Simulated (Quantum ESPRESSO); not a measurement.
# NaClO4: valence-band photoemission, part 3 of 15

What would valence photoemission of NaClO4 look like, and what sets its shape?

Quantum ESPRESSO 7.5; DFT, PBEsol, plane waves, ultrasoft GBRV pseudopotentials, scalar-relativistic (the session's first sound run).

So far. Step 2 (The base run: self-consistent run): At this level the gap is 5.82 eV on the k-mesh of the self-consistent run, which can miss the band edges.

### Step 4. Projected DOS and spectra

projwfc.x splits the states by atom and shell, which the spectra need, since each shell has its own cross section.

Input file projwfc.in:

```
&projwfc
  prefix = 'pes'
  outdir = './tmp'
  filpdos = 'pes'
  ngauss = 0
  degauss = 0.00735
  DeltaE = 0.05
  Emin = -23.63
  Emax = 18.37
/
```

Launch:

```sh
OMP_NUM_THREADS=1 mpirun -n 4 projwfc.x -nk 4 -in projwfc.in > projwfc.out
```

What it wrote:

```text
[banner, memory and clock lines left out]
Program PROJWFC v.7.5 starts

          URL

     ./tmp/pes.save/

     IMPORTANT: XC functional enforced from input :
     Exchange-correlation= PBESOL
                           (   1   4  10   8   0   0   0)
     Any further DFT definition will be discarded
     Please, verify this is what you really want

     G-vector sticks info

     Check: negative core charge=   -0.000003

     negative rho (up, down):  4.284E-03 0.000E+00

     Gaussian broadening (read from input): ngauss,degauss=   0    0.007350

     Calling projwave ....

  Problem Sizes
  natomwfc =           25
  nbnd     =           36
  nkstot   =          102
  npwx     =         2240
  nkb      =           83

     Atomic states used for projection
     (read from pseudopotential files):

     state #   1: atom   1 (Cl ), wfc  1 (l=0 m= 1)
     state #   2: atom   1 (Cl ), wfc  2 (l=1 m= 1)
     state #   3: atom   1 (Cl ), wfc  2 (l=1 m= 2)
     state #   4: atom   1 (Cl ), wfc  2 (l=1 m= 3)
     state #   5: atom   2 (Na ), wfc  1 (l=0 m= 1)
     state #   6: atom   2 (Na ), wfc  2 (l=1 m= 1)
     state #   7: atom   2 (Na ), wfc  2 (l=1 m= 2)
     state #   8: atom   2 (Na ), wfc  2 (l=1 m= 3)
     state #   9: atom   2 (Na ), wfc  3 (l=0 m= 1)
     state #  10: atom   3 (O  ), wfc  1 (l=0 m= 1)
     state #  11: atom   3 (O  ), wfc  2 (l=1 m= 1)
     state #  12: atom   3 (O  ), wfc  2 (l=1 m= 2)
     state #  13: atom   3 (O  ), wfc  2 (l=1 m= 3)
     state #  14: atom   4 (O  ), wfc  1 (l=0 m= 1)
     state #  15: atom   4 (O  ), wfc  2 (l=1 m= 1)
     state #  16: atom   4 (O  ), wfc  2 (l=1 m= 2)
     state #  17: atom   4 (O  ), wfc  2 (l=1 m= 3)
     state #  18: atom   5 (O  ), wfc  1 (l=0 m= 1)
     state #  19: atom   5 (O  ), wfc  2 (l=1 m= 1)
     state #  20: atom   5 (O  ), wfc  2 (l=1 m= 2)
     state #  21: atom   5 (O  ), wfc  2 (l=1 m= 3)
     state #  22: atom   6 (O  ), wfc  1 (l=0 m= 1)
     state #  23: atom   6 (O  ), wfc  2 (l=1 m= 1)
     state #  24: atom   6 (O  ), wfc  2 (l=1 m= 2)
     state #  25: atom   6 (O  ), wfc  2 (l=1 m= 3)

 k =   0.0000000000  0.0000000000  0.0000000000
==== e(   1) =   -46.04654 eV ====
     psi = 0.995*[#   5]+0.004*[#   9]
    |psi|^2 = 1.000
==== e(   2) =   -23.94404 eV ====
     psi = 0.430*[#   1]+0.094*[#   9]+0.075*[#  10]+0.075*[#  14]+0.075*[#  18]
          +0.075*[#  22]+0.014*[#  12]+0.014*[#  13]+0.014*[#  16]+0.014*[#  17]
          +0.014*[#  20]+0.014*[#  21]+0.014*[#  24]+0.014*[#  25]+0.014*[#  11]
          +0.014*[#  15]+0.014*[#  19]+0.014*[#  23]
    |psi|^2 = 0.994
==== e(   3) =   -18.18007 eV ====
     psi = 0.950*[#   6]+0.016*[#   2]+0.006*[#  10]+0.006*[#  14]+0.006*[#  18]
          +0.006*[#  22]
    |psi|^2 = 0.999
==== e(   4) =   -18.14824 eV ====
     psi = 0.488*[#   7]+0.488*[#   8]+0.004*[#  10]+0.004*[#  14]+0.004*[#  18]
          +0.004*[#  22]+0.003*[#   3]+0.003*[#   4]
    |psi|^2 = 1.000
==== e(   5) =   -18.14824 eV ====
     psi = 0.488*[#   7]+0.488*[#   8]+0.004*[#  10]+0.004*[#  14]+0.004*[#  18]
          +0.004*[#  22]+0.003*[#   3]+0.003*[#   4]
    |psi|^2 = 1.000
==== e(   6) =   -17.43492 eV ====
     psi = 0.269*[#   2]+0.150*[#  10]+0.150*[#  14]+0.150*[#  18]+0.150*[#  22]
          +0.048*[#   6]+0.007*[#  12]+0.007*[#  13]+0.007*[#  16]+0.007*[#  17]
          +0.007*[#  20]+0.007*[#  21]+0.007*[#  24]+0.007*[#  25]+0.003*[#  11]
          +0.003*[#  15]+0.003*[#  19]+0.003*[#  23]
    |psi|^2 = 0.984
==== e(   7) =   -17.38064 eV ====
     psi = 0.156*[#  10]+0.156*[#  14]+0.156*[#  18]+0.156*[#  22]+0.136*[#   3]
          +0.136*[#   4]+0.011*[#   7]+0.011*[#   8]+0.007*[#  11]+0.007*[#  15]
          +0.007*[#  19]+0.007*[#  23]+0.005*[#  12]+0.005*[#  13]+0.005*[#  16]
          +0.005*[#  17]+0.005*[#  20]+0.005*[#  21]+0.005*[#  24]+0.005*[#  25]

    |psi|^2 = 0.984
==== e(   8) =   -17.38064 eV ====
     psi = 0.156*[#  10]+0.156*[#  14]+0.156*[#  18]+0.156*[#  22]+0.136*[#   3]
          +0.136*[#   4]+0.011*[#   7]+0.011*[#   8]+0.007*[#  11]+0.007*[#  15]
          +0.007*[#  19]+0.007*[#  23]+0.005*[#  12]+0.005*[#  13]+0.005*[#  16]
          +0.005*[#  17]+0.005*[#  20]+0.005*[#  21]+0.005*[#  24]+0.005*[#  25]

    |psi|^2 = 0.984
==== e(   9) =    -7.56909 eV ====
     psi = 0.147*[#   1]+0.145*[#   9]+0.105*[#  10]+0.105*[#  14]+0.105*[#  18]
          +0.105*[#  22]+0.026*[#  11]+0.026*[#  15]+0.026*[#  19]+0.026*[#  23]
          +0.022*[#  12]+0.022*[#  13]+0.022*[#  16]+0.022*[#  17]+0.022*[#  20]
          +0.022*[#  21]+0.022*[#  24]+0.022*[#  25]+0.001*[#   5]
    |psi|^2 = 0.996
==== e(  10) =    -4.93003 eV ====
     psi = 0.107*[#   3]+0.107*[#   4]+0.068*[#  10]+0.068*[#  14]+0.068*[#  18]
          +0.068*[#  22]+0.063*[#  11]+0.063*[#  15]+0.063*[#  19]+0.063*[#  23]
          +0.031*[#  12]+0.031*[#  13]+0.031*[#  16]+0.031*[#  17]+0.031*[#  20]
          +0.031*[#  21]+0.031*[#  24]+0.031*[#  25]
    |psi|^2 = 0.988
==== e(  11) =    -4.93003 eV ====
     psi = 0.107*[#   3]+0.107*[#   4]+0.068*[#  10]+0.068*[#  14]+0.068*[#  18]
          +0.068*[#  22]+0.063*[#  11]+0.063*[#  15]+0.063*[#  19]+0.063*[#  23]
          +0.031*[#  12]+0.031*[#  13]+0.031*[#  16]+0.031*[#  17]+0.031*[#  20]
          +0.031*[#  21]+0.031*[#  24]+0.031*[#  25]
    |psi|^2 = 0.988
==== e(  12) =    -4.85397 eV ====
     psi = 0.207*[#   2]+0.071*[#  10]+0.071*[#  14]+0.071*[#  18]+0.071*[#  22]
[...]
+0.062*[#  21]+0.062*[#  24]+0.062*[#  25]+0.001*[#   6]
    |psi|^2 = 0.988
==== e(  13) =    -0.78628 eV ====
     psi = 0.155*[#  11]+0.155*[#  15]+0.155*[#  19]+0.155*[#  23]+0.040*[#  12]
[...]
+0.040*[#  24]+0.040*[#  25]
    |psi|^2 = 0.941
==== e(  14) =    -0.47858 eV ====
     psi = 0.118*[#  12]+0.118*[#  13]+0.118*[#  16]+0.118*[#  17]+0.118*[#  20]
          +0.118*[#  21]+0.118*[#  24]+0.118*[#  25]
    |psi|^2 = 0.940
==== e(  15) =     0.18956 eV ====
     psi = 0.116*[#  12]+0.116*[#  13]+0.116*[#  16]+0.116*[#  17]+0.116*[#  20]
[...]
+0.001*[#  15]+0.001*[#  19]+0.001*[#  23]
    |psi|^2 = 0.951
==== e(  16) =     0.18956 eV ====
     psi = 0.116*[#  12]+0.116*[#  13]+0.116*[#  16]+0.116*[#  17]+0.116*[#  20]
[...]
+0.001*[#  15]+0.001*[#  19]+0.001*[#  23]
    |psi|^2 = 0.951
[...]
psi = 0.233*[#  11]+0.233*[#  15]+0.233*[#  19]+0.233*[#  23]+0.006*[#   2]
          +0.003*[#  10]+0.003*[#  14]+0.003*[#  18]+0.003*[#  22]
[...]
+0.124*[#  21]+0.124*[#  24]+0.124*[#  25]
[...]
+0.064*[#  24]+0.064*[#  25]
[...]
psi = 0.004*[#   3]+0.004*[#   4]
[...]
+0.001*[#  11]+0.001*[#  15]+0.001*[#  19]+0.001*[#  23]
[...]
+0.001*[#  18]+0.001*[#  22]
[...]
+0.001*[#  18]+0.001*[#  22]
[...]
psi = 0.001*[#  11]+0.001*[#  15]+0.001*[#  19]+0.001*[#  23]
[...]
+0.001*[#  18]+0.001*[#  22]
[...]
+0.002*[#  20]+0.002*[#  21]+0.002*[#  24]+0.002*[#  25]
[...]
k =   0.1907666165  0.1907666165  0.0000000000
[...]
psi = 0.997*[#   5]+0.002*[#   9]
[...]
psi = 0.442*[#   7]+0.442*[#   8]+0.111*[#   6]
[...]
+0.004*[#  10]+0.004*[#  14]+0.004*[#  18]+0.004*[#  22]
[...]
+0.001*[#   4]
[...]
+0.063*[#  24]+0.063*[#  25]
[...]
+0.014*[#  15]+0.014*[#  19]+0.014*[#  23]+0.006*[#   2]
[...]
+0.002*[#   1]
[...]
+0.002*[#   4]
[...]
psi = 0.013*[#   3]+0.013*[#   4]
[...]
+0.002*[#  11]+0.002*[#  15]+0.002*[#  19]+0.002*[#  23]
[...]
+0.001*[#  23]
[...]
k =   0.2861499247  0.2861499247  0.0000000000
[...]
psi = 0.998*[#   5]
[...]
+0.001*[#  25]
[...]
+0.004*[#  23]
[...]
+0.003*[#   4]
[...]
+0.010*[#  22]
[...]
+0.005*[#   4]
[...]
psi = 0.007*[#   3]+0.007*[#   4]+0.004*[#   9]
[...]
+0.001*[#  23]
[...]
k =   0.3815332330  0.3815332330  0.0000000000
[...]
psi = 0.997*[#   5]
[...]
+0.001*[#  25]
[...]
+0.003*[#  23]
[...]
+0.001*[#   6]
[...]
+0.002*[#   9]
[...]
+0.010*[#  22]
[...]
psi = 0.019*[#   2]+0.018*[#   1]+0.010*[#   9]
[...]
k =  -0.4769165412 -0.4769165412  0.0000000000
[...]
psi = 0.996*[#   5]+0.001*[#   9]
[...]
psi = 0.017*[#   1]+0.015*[#   2]+0.007*[#   9]
[...]
psi = 0.003*[#   3]+0.003*[#   4]
[...]
k =   0.0953833082  0.0000000000  0.0745002461
[...]
psi = 0.996*[#   5]+0.004*[#   9]
[...]
psi = 0.001*[#   3]+0.001*[#   4]
[...]
psi = 0.002*[#  11]+0.002*[#  15]+0.002*[#  19]+0.002*[#  23]
[...]
k =   0.1907666165  0.0953833082  0.0745002461
[...]
psi = 0.997*[#   5]+0.002*[#   9]
[...]
psi = 0.437*[#   7]+0.437*[#   8]+0.121*[#   6]
[...]
psi = 0.005*[#   3]+0.005*[#   4]+0.003*[#   2]
[...]
k =   0.2861499247  0.1907666165  0.0745002461
[...]
psi = 0.998*[#   5]
[...]
psi = 0.005*[#   3]+0.005*[#   4]+0.004*[#   2]+0.003*[#   9]
[...]
k =   0.3815332330  0.2861499247  0.0745002461
[...]
psi = 0.998*[#   5]
[...]
psi = 0.185*[#   2]+0.069*[#  10]+0.069*[#  14]+0.069*[#  18]+0.069*
[... cut ...]
]+0.006*[#  12]+0.006*[#  13]
[...]
+0.013*[#  11]+0.013*[#  15]+0.013*[#  19]+0.013*[#  23]
[...]
+0.002*[#   1]+0.002*[#   2]
[...]
+0.001*[#  24]+0.001*[#  25]
[...]
+0.002*[#  25]
[...]
psi = 0.013*[#   2]
[...]
+0.001*[#  11]+0.001*[#  15]+0.001*[#  19]+0.001*[#  23]
[...]
+0.001*[#  24]+0.001*[#  25]
[...]
psi = 0.001*[#  11]+0.001*[#  15]+0.001*[#  19]+0.001*[#  23]
[...]
psi = 0.001*[#   3]+0.001*[#   4]
[...]
k =  -0.8584497742 -0.1907666165 -0.0745002461
[...]
psi = 0.993*[#   5]+0.003*[#   9]
[...]
+0.015*[#  24]+0.015*[#  25]
[...]
+0.026*[#  22]+0.023*[#   7]+0.023*[#   8]
[...]
+0.014*[#  22]+0.012*[#   3]+0.012*[#   4]+0.010*[#   6]
[...]
+0.008*[#  18]+0.008*[#  22]+0.007*[#   3]+0.007*[#   4]
[...]
+0.002*[#  19]+0.002*[#  23]+0.001*[#   9]
[...]
+0.005*[#  25]+0.003*[#   9]+0.002*[#   6]
[...]
+0.004*[#   2]
[...]
+0.019*[#  19]+0.019*[#  23]+0.002*[#   9]
[...]
+0.016*[#  11]+0.016*[#  15]+0.016*[#  19]+0.016*[#  23]
[...]
+0.002*[#   5]
[...]
+0.007*[#  19]+0.007*[#  23]+0.003*[#   3]+0.003*[#   4]
[...]
+0.001*[#  22]
[...]
+0.002*[#  11]+0.002*[#  15]+0.002*[#  19]+0.002*[#  23]
[...]
+0.001*[#  10]+0.001*[#  14]+0.001*[#  18]+0.001*[#  22]
[...]
+0.062*[#  24]+0.062*[#  25]+0.003*[#   9]
[...]
+0.062*[#  24]+0.062*[#  25]
[...]
+0.003*[#  19]+0.003*[#  23]
[...]
+0.002*[#   9]
[...]
+0.003*[#   1]
[...]
psi = 0.696*[#   9]+0.004*[#  10]+0.004*[#  14]+0.004*[#  18]+0.004*[#  22]
[...]
+0.002*[#   2]+0.001*[#   1]
[...]
psi = 0.048*[#   9]+0.003*[#   3]+0.003*[#   4]+0.002*[#   1]
[...]
psi = 0.070*[#   9]+0.011*[#   1]+0.008*[#   3]+0.008*[#   4]+0.002*[#  12]
          +0.002*[#  13]+0.002*[#  16]+0.002*[#  17]+0.002*[#  20]+0.002*[#  21]
          +0.002*[#  24]+0.002*[#  25]+0.002*[#  11]+0.002*[#  15]+0.002*[#  19]
          +0.002*[#  23]
[...]
psi = 0.031*[#   9]+0.004*[#   1]+0.002*[#   3]+0.002*[#   4]+0.002*[#  12]
          +0.002*[#  13]+0.002*[#  16]+0.002*[#  17]+0.002*[#  20]+0.002*[#  21]
          +0.002*[#  24]+0.002*[#  25]+0.001*[#   2]
    |psi|^2 = 0.058
==== e(  29) =    16.32714 eV ====
     psi = 0.004*[#   3]+0.004*[#   4]+0.004*[#   9]+0.003*[#  11]+0.003*[#  15]
          +0.003*[#  19]+0.003*[#  23]+0.002*[#  12]+0.002*[#  13]+0.002*[#  16]
          +0.002*[#  17]+0.002*[#  20]+0.002*[#  21]+0.002*[#  24]+0.002*[#  25]
          +0.002*[#   1]
    |psi|^2 = 0.041
==== e(  30) =    17.12585 eV ====
     psi = 0.015*[#   1]+0.003*[#   3]+0.003*[#   4]+0.002*[#  11]+0.002*[#  15]
          +0.002*[#  19]+0.002*[#  23]+0.001*[#  12]+0.001*[#  13]+0.001*[#  16]
          +0.001*[#  17]+0.001*[#  20]+0.001*[#  21]+0.001*[#  24]+0.001*[#  25]

    |psi|^2 = 0.043
==== e(  31) =    18.18702 eV ====
     psi = 0.011*[#   2]+0.007*[#   9]+0.002*[#  11]+0.002*[#  15]+0.002*[#  19]
          +0.002*[#  23]+0.001*[#   1]
    |psi|^2 = 0.030
==== e(  32) =    18.78904 eV ====
     psi = 0.005*[#  12]+0.005*[#  13]+0.005*[#  16]+0.005*[#  17]+0.005*[#  20]
          +0.005*[#  21]+0.005*[#  24]+0.005*[#  25]
    |psi|^2 = 0.042
==== e(  33) =    19.06354 eV ====
     psi = 0.038*[#   9]+0.008*[#  11]+0.008*[#  15]+0.008*[#  19]+0.008*[#  23]
          +0.003*[#  12]+0.003*[#  13]+0.003*[#  16]+0.003*[#  17]+0.003*[#  20]
          +0.003*[#  21]+0.003*[#  24]+0.003*[#  25]
    |psi|^2 = 0.093
==== e(  34) =    19.74484 eV ====

    |psi|^2 = 0.010
==== e(  35) =    20.33666 eV ====
     psi = 0.001*[#   2]
    |psi|^2 = 0.014
==== e(  36) =    22.77921 eV ====
     psi =
```

The job ended after 1.9 s (4 MPI ranks of Arm Neoverse V1, shared host).

Numbers from this step:

- zero of energy: valence-band maximum
- gap from the DOS mesh: 5.824 eV
- share of occupied states in no projected shell: 0.0174 of the occupied states in the window

The DOS has structure finer than the step of the table below, so its rows give means over 2 eV, whole bins alone (the curve runs from -26.1 to 15.9 eV). Peaks (eV: height): total -20.7: 26.9, -19.9: 24.4, -0.6: 11.5, 7.8: 15.7; O 2p -3.5: 8.22, -3.0: 7.5, -0.6: 11.4, 7.8: 6.32; O 2s -19.9: 14.6, -9.6: 3.27, -7.3: 2.75; Cl 3p -19.9: 6.66, -7.3: 2.02, 7.8: 4.95; Na 3p* 7.8: 2.52, 13.6: 3.57, 14.8: 3.62, 15.4: 4.62.

* holds the states left over by the projection beside any projected weight of its own. Table of DOS by E, zero at the valence-band maximum; means over each step; 7 of 8 lines; values in states/eV/cell:

```
E (eV)   total    O 2p     O 2s    Cl 3p   Na 3p*    Cl 3s    Na 3s
   -22  1.9e-4       0   1.6e-5   8.2e-6        0        0        0
   -20    6.00   0.207     1.88    0.864        0   4.5e-4   0.0132
   -18       0       0        0        0        0        0        0
   -16       0       0        0        0        0        0        0
   -14       0       0        0        0        0        0        0
   -12       0       0        0        0        0        0        0
   -10    1.00   0.279    0.558  0.00158  0.00986    0.117   0.0353
    -8    2.22    1.12    0.604    0.444   0.0326   6.9e-4   0.0122
    -6   0.783   0.391    0.217    0.154   0.0116   1.8e-4  0.00927
    -4    2.77    2.55   0.0121   0.0291    0.138   6.3e-4   0.0385
    -2    2.25    2.09   0.0167   0.0280    0.108   6.9e-4  0.00404
     0    2.98    2.96  0.00120  0.00132   0.0200   1.4e-4  0.00261
     2       0       0        0        0        0        0        0
     4       0       0        0        0        0        0        0
     6   0.175  0.0387   0.0326  0.00165  0.00318   0.0273   0.0719
     8    3.84    1.49    0.210     1.13    0.574    0.296    0.136
    10    1.42   0.186   0.0384   0.0482    0.483   0.0685    0.593
    12    1.76  0.0316  0.00683   0.0488     1.65  0.00353   0.0240
    14    2.66  0.0516  0.00534   0.0304     2.54   0.0152   0.0169
```

Simulated valence spectra by photon energy, shown to 13 eV, since a deeper line would dwarf them at some energies; the 100 % can be that line's tail at the edge; this run's widths, added to any smearing of the DOS itself: Gaussian 0.45 eV, Lorentzian 0.2 eV. The intensity by binding energy, zero at the valence-band maximum; values in % of the maximum within 13 eV:

```
binding energy (eV)  21.2 eV  100 eV  400 eV  1486.7 eV  8047.8 eV
                 -1     1.75    1.79   0.991      0.453      0.183
                  0     31.5    31.5    16.5       6.68       1.74
                  1     41.1    41.2    21.6       8.76       2.32
                  2     15.5    15.6    8.55       3.86       1.47
                  3     90.6    90.7    49.3       21.6       7.46
                  4     24.7    24.8    13.6       6.16       2.40
                  5     2.17    2.37    1.73       1.22      0.956
                  6     2.59    3.17    3.39       3.21       3.06
                  7     58.7    73.2    88.0       88.1       85.3
                  8     5.45    7.09    8.51       8.59       8.58
                  9        -    5.79    9.29       11.9       16.4
                 10        -    13.1    21.8       29.0       41.9
                 11        -   0.858    1.19       1.40       1.82
                 12        -   0.486   0.602      0.627      0.725
```

Maxima picked by a test of local sharpness, so broad peaks and shoulders can be missing; peaks within 0.45 eV of a curve's cut are left out. Valence peaks, by row:

```
photon energy (eV)  binding energy (eV)  height (% of the maximum within 13 eV)  main shell  its share (%)
              21.2                7.209                                   66.92        O 2p          74.61
              21.2                3.109                                   91.27        O 2p          98.81
              21.2               0.5587                                     100        O 2p          99.92
               100                20.66                                   355.4       Na 2p          97.01
               100                9.609                                    31.2        O 2s          58.13
               100                7.209                                   83.33        O 2p          59.93
               100                3.109                                   91.41        O 2p          98.58
               100               0.5587                                     100        O 2p          99.84
               400                20.66                                   342.1       Na 2p          93.58
               400                19.96                                   223.7        O 2s          63.38
               400                9.609                                   52.86        O 2s          77.13
               400                7.209                                     100        O 2s          51.43
               400                3.109                                   49.59        O 2p          94.62
               400               0.5587                                   52.28        O 2p          99.43
              1487                20.61                                   198.8       Na 2p          85.07
              1487                19.96                                   245.9        O 2s          74.96
              1487                9.609                                   70.17        O 2s          75.55
              1487                7.159                                     100        O 2s          66.91
              1487                3.109                                   21.72        O 2p             86
              1487               0.5587                                   21.04        O 2p          98.34
              8048                19.91                                   252.7        O 2s          87.88
              8048                9.609                                     100        O 2s          63.34
              8048                7.159                                   96.63        O 2s          82.72
              8048               0.5587                                   5.367        O 2p          92.81
```

(Continued in part 4 of 15.)

[Logs are printed without paths, hosts, clocks, repeated set-up lines and the standing remarks that a program may print on its own settings, such as how far it seeks lower states.]

[Hosts, paths, dates, database ids (printed as entryN), source tags and the programs' standing remarks are cut or masked in the printed files.]

[Maps of the electrostatic potential energy from the unnamed code leave out the sawtooth potential of an applied field or a dipole correction, so their vacuum need not be flat; work functions include it.]

[Peak lists hold at most the 14 tallest peaks of each spectrum; further lines can be left out.]
